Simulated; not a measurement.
# Second-order optical response of GaN

How strongly does GaN double the frequency of light? The cell comes from an older database entry, whose edges can differ from later determinations, mostly by under a per cent.

Calculated with an electronic-structure code; DFT, PBE, plane-wave PAW, default files, scalar-relativistic, independent-particle optical response without local fields.

The database entry behind the starting cell differs from later determinations by our own check (about 0.3 % short, ideal inner coordinate), so it need not match the best structure at ambient conditions.

## 1. The structure

It takes space group P6_3mc (No. 186, hexagonal). Conventional cell: a = 3.180 Å, b = 3.180 Å, c = 5.166 Å, α = 90.00°, β = 90.00°, γ = 120.00°. Ga has 4 N at 1.94 to 1.95 Å nearest. Nearest to N lie 4 Ga at 1.94 to 1.95 Å. Farther neighbours and most contacts between anions are not listed.

## 2. Ground state and bands

The self-consistent density comes first; it also tells whether there is a gap, which decides the occupations and the need for a Drude term.

This step: DFT, PBE, plane-wave PAW, default files, scalar-relativistic, ground state.

Input file input.yaml:

```yaml
crystal:
  lattice:
    - [3.18, 0.0, 0.0]
    - [-1.59, 2.753960784, 0.0]
    - [0.0, 0.0, 5.166]
  atoms:
    - { symbol: Ga, position: [0.6666666667, 0.3333333333, 0.5] }
    - { symbol: Ga, position: [0.3333333333, 0.6666666667, 0.0] }
    - { symbol: "N", position: [0.6666666667, 0.3333333333, 0.875] }
    - { symbol: "N", position: [0.3333333333, 0.6666666667, 0.375] }
kpoints:
  mp_grid: { grid: [8, 8, 5] }
  band_path:
    path:
      - [[0.0, 0.0, 0.0], [0.5, 0.0, 0.0], [0.33333333, 0.33333333, 0.0], [0.0, 0.0, 0.0], [0.0, 0.0, 0.5], [0.5, 0.0, 0.5], [0.33333333, 0.33333333, 0.5], [0.0, 0.0, 0.5]]
      - [[0.5, 0.0, 0.5], [0.5, 0.0, 0.0]]
      - [[0.33333333, 0.33333333, 0.0], [0.33333333, 0.33333333, 0.5]]
    npoints: 6
scf:
  occupations: { method: fermi_dirac, width: 0.05 }
  n_extra_bands: 8
hamiltonian:
  xc: pbe
  pseudopotentials: { kind: paw }
output:
  forces: true
  stress: true
  populations: true
  write_bands: true
  write_density: true
  write_potential: true
  elf: true
  volumetric_format: npy
```

Launch:

```console
dft run input.yaml --threads 4 --pin off --max-ram 8192MiB --backend cpu --events-out ev --progress --plain --runs-dir out
```

Numbers of over 12 decimals in the logs are rounded to 6 here.

Output:

```text
[...]
Crystal: 4 atoms, lattice volume = 45.242 Å³
Basis set: ecut = 420 eV, 881 PW (Γ), exchange–correlation on 48×48×72 points (8 copies of the dense FFT grid, shifted against one another)
Bands: 26, of which v1, the nominal top of the filled ones, is band 18 counted from 1 (17 counted from 0)
[...]
Space group: P63mc (ITA 186), of the structure as read, at distance tolerance 3.6e-5 Å
k-points: 30 of 320 (time reversal used)
[...]
preconditioner: auto → Resta (q_TF=auto, 2.626 Å⁻¹)  ε∞=4.1  [insulator: Δε(μ)=1.958 eV  Ē_g=18.869 eV  σ=0.050 eV  W_gap=1.00  n_scr=22 (ndim 8)  ℏωp=33.1 eV  f_vac=0.008  D(μ)=0.00/eV (n_scr^D=0)  ε∞_Penn≈4.1]
[...]
SCF 1 converged in 6 iterations: F = -8335.796004 eV  dr2 = 1.32e-8
[...]
SCF converged after 6 iterations
Free energy (F): -8335.796004 eV
[...]
Fermi energy:    10.864224 eV
[...]
```

Elapsed: 1.2 s, on 4 threads of Intel Xeon Platinum 8488C (Sapphire Rapids), shared host; peak memory 0.41 GiB; 4.1 s of CPU time.

This step gave:

| Item | Value |
| --- | --- |
| free energy | -8335.7960 eV |
| Fermi energy | 10.86 eV |
| gap by band count | 1.964 eV |
| electrons | 36 |
| symmetry operations | 12 |
| pressure | 7.291 GPa |
| gap on the k-mesh | 1.964 eV |
| volume | 45.24 Å³ |
| gap on the path | 1.964 eV |
| least direct gap on the path | 1.964 eV |

There is a gap, 1.96 eV on the path. The cell is left with a pressure of 7.3 GPa and forces up to 0.14 eV/Å, as it stands unrelaxed at this level.

## 3. Spectrum

With the density converged, the vertical transitions are summed over the zone.

This step: DFT, PBE, plane-wave PAW, default files, scalar-relativistic, independent-particle optical response without local fields.

input.yaml, the sections that differ from step 2:

```yaml
kpoints:
  mp_grid: { grid: [8, 8, 5] }
scf:
  occupations: { method: fixed }
output:
  optics:
    e_range: [0, 20]
    de: 0.05
    sigma: 0.1
    nscf_kmesh: { grid: [9, 9, 5] }
    bands: { spectra_wanted_up_to: 20 }
# crystal, hamiltonian: as in step 2
```

Output:

```text
[...]
Crystal: 4 atoms, lattice volume = 45.242 Å³
Basis set: ecut = 420 eV, 881 PW (Γ)
Bands: 22, of which v1, the nominal top of the filled ones, is band 18 counted from 1 (17 counted from 0)
Symmetry: 12 space group operations
[...]
k-points: 30 of 320 (time reversal used)
[...]
SCF iter   1: F=—  HF=-8335.795233 eV  |F-HF|=—  |Δ(HF+E_count)|=         —  Δρ=8.38e-4  dr2=1.74e-4  ethr=1.77e-3  ⟨swp⟩=4.3  Hψ=2335  notcnv=0  defer=23
[...]
SCF iter   9: F=-8335.795994 eV  HF=-8335.795994 eV  |F-HF|=3.64e-12  |Δ(HF+E_count)|=  2.18e-11  Δρ=7.21e-8  dr2=2.39e-12  ethr=1.00e-12  ⟨swp⟩=3.8  Hψ=1970  notcnv=0
SCF 1 converged in 9 iterations: F = -8335.795994 eV  dr2 = 2.39e-12
[...]
NSCF: frozen V_eff on 36 k-points
[...]
output.optics: what the bands over the 44 summed would add to eps1, eps2 and the energy-loss function is held between a lower and an upper bound (7 Lanczos steps). eps1, eps2 and their loss function (loss_summed_bands) are given on every row as the summed bands alone make them. Along an axis, on a row where the two bounds hold the loss function to about 1 % of the greater of itself and 0.5 % of |1/eps|, its cell (loss_completed) is given, with the completed eps1 and eps2 that it is formed of (a cell that is left empty reads nan in the table and null in the record). The two bounds hold it so along every axis on all 401 rows up to 20.000 eV. [rest of the remark cut]
SCF converged after 9 iterations
Free energy (F): -8335.795994 eV
[...]
Internal energy: -8335.795994 eV  (E = F + TS)
E sigma→0 (E₀):  -8335.795994 eV
Fermi energy:    9.852163 eV
[...]
--- Band table (eV; the first three rows and the last of 30) ---
  k-point 0: bands = [... 14 lower, 8.7904, 9.7926, 9.8522, 9.8522, 11.8165, 14.1549, 19.1052, 19.7819]
  k-point 1: bands = [... 14 lower, 8.8872, 8.8872, 9.7463, 9.7463, 12.6957, 14.2294, 18.8385, 19.8261]
  k-point 2: bands = [... 14 lower, 9.1447, 9.1447, 9.4731, 9.4731, 13.8073, 14.2844, 18.4038, 18.6577]
  k-point 29: bands = [... 14 lower, 5.5672, 6.3011, 8.0273, 8.3336, 15.7545, 16.3667, 17.2836, 17.7843]
```

Run time: 26 s. Hardware: 4 threads; peak memory 0.81 GiB; 1.7 min of CPU time.

In the SCF lines HF is the Harris–Foulkes energy and dr2 the Hartree energy of the density residual, in eV; the loop may stop once dr2 is under the threshold and the program's other checks hold. Hψ counts applications of the Hamiltonian.

Read-outs, printed or worked out from the files:

- electronic dielectric constant ε∞, mean over x, y and z (by symmetry where fewer were run): 5.919
- absorption onset, first axis (α over 10⁴ cm⁻¹, or the direct gap if that lies higher): 1.985 eV
- main peak of Im epsilon, first axis: 7.874 eV
- photocurrent from vertical transitions in a film 500 nm thick on a perfect mirror (two passes), AM1.5G, no front reflection, all carriers collected: 14.52 mA/cm²
- least direct gap on the mesh: 1.964 eV
- bands summed: 44
- spectra valid up to: 32.30 eV
- program's estimate of the k-sum error in Im epsilon: 0.07 %
- electrons in the f-sum: 16.01

The Im ε has structure finer than the step of the table below, so its rows give means over 1 eV, whole bins alone (the curve runs from 0 to 20 eV). Peaks (eV: height): E ∥ x or y 6.6: 8.32, 7.8: 9.02, 9.1: 7.44, 11.0: 7.56; E ∥ z 5.8: 9.69, 7.8: 8.80, 9.8: 6.80, 10.8: 11.1, 11.5: 9.20.

Im ε against photon energy; means over each step:

| photon energy (eV) | E ∥ x or y | E ∥ z |
| --- | --- | --- |
| 1 | 0 | 0 |
| 2 | 0.425 | 0.388 |
| 3 | 1.27 | 1.38 |
| 4 | 1.53 | 1.74 |
| 5 | 2.46 | 2.42 |
| 6 | 6.14 | 7.95 |
| 7 | 6.84 | 7.15 |
| 8 | 7.67 | 6.69 |
| 9 | 6.16 | 4.11 |
| 10 | 5.10 | 4.92 |
| 11 | 6.53 | 8.55 |
| 12 | 5.14 | 5.02 |
| 13 | 2.38 | 1.99 |
| 14 | 1.81 | 1.66 |
| 15 | 1.23 | 1.52 |
| 16 | 0.854 | 0.935 |
| 17 | 0.821 | 0.654 |
| 18 | 0.703 | 0.638 |
| 19 | 0.631 | 0.591 |

## 4. Second-order susceptibility

Perturbation theory gives the static χ(2) as a third derivative of the energy, with local fields and without empty bands; it vanishes with a centre of inversion.

This step: DFT, PBE, plane-wave PAW, default files, scalar-relativistic, static second-order response by perturbation theory.

Edit input.yaml of step 3 so:

```diff
@@ -17,8 +17,3 @@
   pseudopotentials: { kind: paw }
-output:
-  optics:
-    e_range: [0, 20]
-    de: 0.05
-    sigma: 0.1
-    nscf_kmesh: { grid: [9, 9, 5] }
-    bands: { spectra_wanted_up_to: 20 }
+dielectric:
+  raman: true
```

Output:

```text
[...]
Crystal: 4 atoms, lattice volume = 45.242 Å³
Basis set: ecut = 420 eV, 881 PW (Γ), exchange–correlation on 48×48×72 points (8 copies of the dense FFT grid, shifted against one another)
Bands: 22, of which v1, the nominal top of the filled ones, is band 18 counted from 1 (17 counted from 0)
[...]
k-points: 93 of 320 (irreducible under 2 space group operations, time reversal used)
[...]
SCF 1 converged in 8 iterations: F = -8335.796004 eV  dr2 = 1.89e-11
[...]
DFPT response loops at Γ: preconditioner auto → Resta (q_TF=auto, 2.626 Å⁻¹)  ε∞=5.5 (no band partly filled); β = 1.00, the filter's whole step (`scf.mixing.beta` (0.50) is not read by the response loops at its default; to damp them type it under 1.00, their step now; it binds the ground state too); Broyden in place of MSR1
[...]
Bands: 19, of which v1, the nominal top of the filled ones, is band 18 counted from 1 (17 counted from 0)
k-points: 168
[...]
SCF 1 converged in 7 iterations: F = -8335.794882 eV  dr2 = 9.29e-12
[...]
SCF converged after 8 iterations
Free energy (F): -8335.796004 eV
[...]
Fermi energy:    9.852162 eV
[...]
ε∞ (high-frequency dielectric tensor):
[...]
solved inside a basis spanned on kpoints, on 12×12×8 k-points transformed towards the longest dipole: ε∞ is read to err by 1.7e-2, Z* by 1.5e-2 e (field_mesh: kpoints solves on kpoints); Z* is corrected for what the basis lacks
[...]
```

Wall time 3.4 min (4 threads); peak memory 2.3 GiB.

This step gave:

```
largest chi(2) component at low energy : 6.538 pm/V
```

Static second-order susceptibility; symmetry ties some of these components together. Chi2, by row:

| component | χ(2) (pm/V) | d (pm/V) |
| --- | --- | --- |
| xxz | -3.94 | -1.97 |
| yyz | -3.94 | -1.97 |
| zzz | 6.54 | 3.27 |

## 5. Results

```
gap on the path                                                                                                                                     : 1.96 eV
least direct gap on the path                                                                                                                        : 1.96 eV
electronic dielectric constant ε∞, mean over x, y and z (by symmetry where fewer were run) (independent particles)                                  : 5.92
absorption onset, first axis (α over 10⁴ cm⁻¹, or the direct gap if that lies higher)                                                               : 1.99 eV
main peak of Im epsilon, first axis                                                                                                                 : 7.87 eV
photocurrent from vertical transitions in a film 500 nm thick on a perfect mirror (two passes), AM1.5G, no front reflection, all carriers collected : 14.5 mA/cm²
largest chi(2) component at low energy (second-order susceptibility)                                                                                : 6.54 pm/V
```

The largest component at low energy is 6.54 pm/V. In the base spectrum excitons and phonon-assisted transitions are missing, and so are local fields; PBE gaps are as a rule too small, which pulls the onset down and ε∞ up. In the base run ε includes the program's bounded estimate of what the bands above those summed add.

[Logs are printed without paths, hosts, clocks, repeated set-up lines and the standing remarks that a program may print on its own settings, such as how far it seeks lower states.]

[Hosts, paths, dates, database ids (printed as entryN), source tags and the programs' standing remarks are cut or masked in the printed files.]
